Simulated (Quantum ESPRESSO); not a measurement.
## Collinear magnetic orders of CoTe2 (Mattagamite) with Quantum ESPRESSO: start 2: antiferro +−

Quantum ESPRESSO 7.5; LDA with U = 3.5 eV on Co d (ortho-atomic projectors); plane waves with GBRV 1.5 LDA potentials, no spin-orbit coupling.

The database entry behind the starting cell is an old determination (1938), so it need not match the best structure at ambient conditions.

The input, pw.in:

```
&CONTROL
  calculation = 'scf'
  prefix = 'pwscf'
  outdir = './tmp'
  pseudo_dir = './pseudo'
  disk_io = 'nowf'
/
&SYSTEM
  ibrav = 0
  nat = 6
  ntyp = 3
  ecutwfc = 40
  ecutrho = 280
  nbnd = 39
  occupations = 'smearing'
  smearing = 'fd'
  degauss = 0.00367493
  nspin = 2
  starting_magnetization(1) = 0.1765
  starting_magnetization(2) = -0.1765
  starting_magnetization(3) = 0
/
&ELECTRONS
  conv_thr = 1.2d-08
  electron_maxstep = 150
  mixing_beta = 0.3
/
ATOMIC_SPECIES
Co1    58.9332 co_lda_v1.2.uspp.F.UPF
Co2    58.9332 co_lda_v1.2.uspp.F.UPF
Te    127.6000 te_lda_v1.uspp.F.UPF
CELL_PARAMETERS angstrom
   5.3010000000    0.0000000000    0.0000000000
   0.0000000000    6.2980000000    0.0000000000
   0.0000000000    0.0000000000    3.8820000000
ATOMIC_POSITIONS crystal
Co1     0.0000000000    0.0000000000    0.0000000000
Co2     0.5000000000    0.5000000000    0.5000000000
Te      0.2200000000    0.3600000000    0.0000000000
Te      0.2800000000    0.8600000000    0.5000000000
Te      0.7800000000    0.6400000000    0.0000000000
Te      0.7200000000    0.1400000000    0.5000000000
K_POINTS automatic
6 6 6 0 0 0
HUBBARD {ortho-atomic}
U Co1-3d 3.5000
U Co2-3d 3.5000
```

Run with:

```bash
OMP_NUM_THREADS=1 mpirun -n 4 pw.x -nk 4 -in pw.in > pw.out
```

**Question.** What does this run give for the spin moment in the atom's sphere?

Opposed moments of equal size cancel, so the cell has no net moment. Symmetry leaves 2 kinds of site among the 6 atoms, and equivalent atoms carry values of equal size.

Spin density in the ab plane at fractional z = 0.000, with atoms of Co and Te within 0.2 Å of it.

Valence density in the ab plane at fractional z = 0.000, with atoms of Co and Te within 0.2 Å of it. It is the smooth field of the valence electrons, not physical close to the nuclei.

Spin moment in the atom's sphere by atom:

```
atom  spin moment in the atom's sphere (μB)
 Co1                                   1.09
 Co2                                  -1.09
 Te3                                   0.01
 Te4                                  -0.01
 Te5                                   0.01
 Te6                                  -0.01
```

Read from the output:

```
magnetization          : 0 μB
absolute magnetization : 2.597 μB
final state            : antiferromagnetic
```

Ten even steps from '_' (0.0 e/Å³) to '@' (3.0 e/Å³), each cell a mean:
```
++..________________________--
______________________________
______________________________
______________________________
______________________________
______________________________
______________________________
______________________________
______________________________
______________________________
______________________________
______________________________
______________________________
______________________________
______________________________
--..__________________________
@@..________________________==
```
Columns run along a (5.3 Å), rows up along b (6.3 Å). Atoms in or near the plane, at fractional coordinates: Co at (0.00, 0.00), Te at (0.22, 0.36), Te at (0.78, 0.64).

Values in e/Å³, 17 rows by 15 columns, each cell a mean:
```
24  8  1  0  0  0  0  0  0  0  0  0  0  3 14
 3  1  0  0  0  0  0  0  0  0  0  0  0  1  2
 0  0  0  0  0  0  0  0  0  0  0  0  0  0  0
 0  0  0  0  0  0  0  0  0  0  0  0  1  1  0
 0  0  0  0  0  0  0  0  0  0  0  0  0  0  0
 0  0  0  0  0  0  0  0  0  0  0  0  0  0  0
 0  0  0  0  0  0  0  0  0  0  0  0  0  0  0
 0  0  0  0  0  0  0  0  0  0  0  0  0  0  0
 0  0  0  0  0  0  0  0  0  0  0  0  0  0  0
 0  0  0  0  0  0  0  0  0  0  0  0  0  0  0
 0  0  0  0  0  0  0  0  0  0  0  0  0  0  0
 0  0  0  0  0  0  0  0  0  0  0  0  0  0  0
 0  1  1  0  0  0  0  0  0  0  0  0  0  0  0
 0  0  0  0  0  0  0  0  0  0  0  0  0  0  0
 1  1  0  0  0  0  0  0  0  0  0  0  0  0  1
10  4  1  0  0  0  0  0  0  0  0  0  0  2  7
39 13  2  0  0  0  0  0  0  0  0  0  1  4 25
```
Columns run along a (5.3 Å), rows up along b (6.3 Å). Atoms in or near the plane, at fractional coordinates: Co at (0.00, 0.00), Te at (0.22, 0.36), Te at (0.78, 0.64).

Measured cost of this study's runs, whether or not they are used above (LDA+U, spin-polarised, CoTe2, 6 atoms, k-mesh 6×6×6, cutoff 544.2 eV), all on 4 MPI ranks of Arm Neoverse V2, shared host:

| program | run | runs | wall time |
| --- | --- | --- | --- |
| Quantum ESPRESSO's pw.x | SCF | 3 | 2.5 to 3.7 min each |
| Quantum ESPRESSO's projwfc.x | projections | 1 | 3.2 s |

Each time is that of one step. Some steps read the files of earlier runs, which need not all be listed here.

[Logs and program files are shortened in this print: banners, set-up blocks, solver, clock and traceback lines can be left out without a mark of their own.]

[Logs are printed without paths, hosts, clocks, repeated set-up lines and the standing remarks that a program may print on its own settings, such as how far it seeks lower states.]

[Hosts, paths, dates, database ids (printed as entryN), source tags and the programs' standing remarks are cut or masked in the printed files.]

[Where a cell is said to come from a database of computed structures, the database is the Materials Project.]
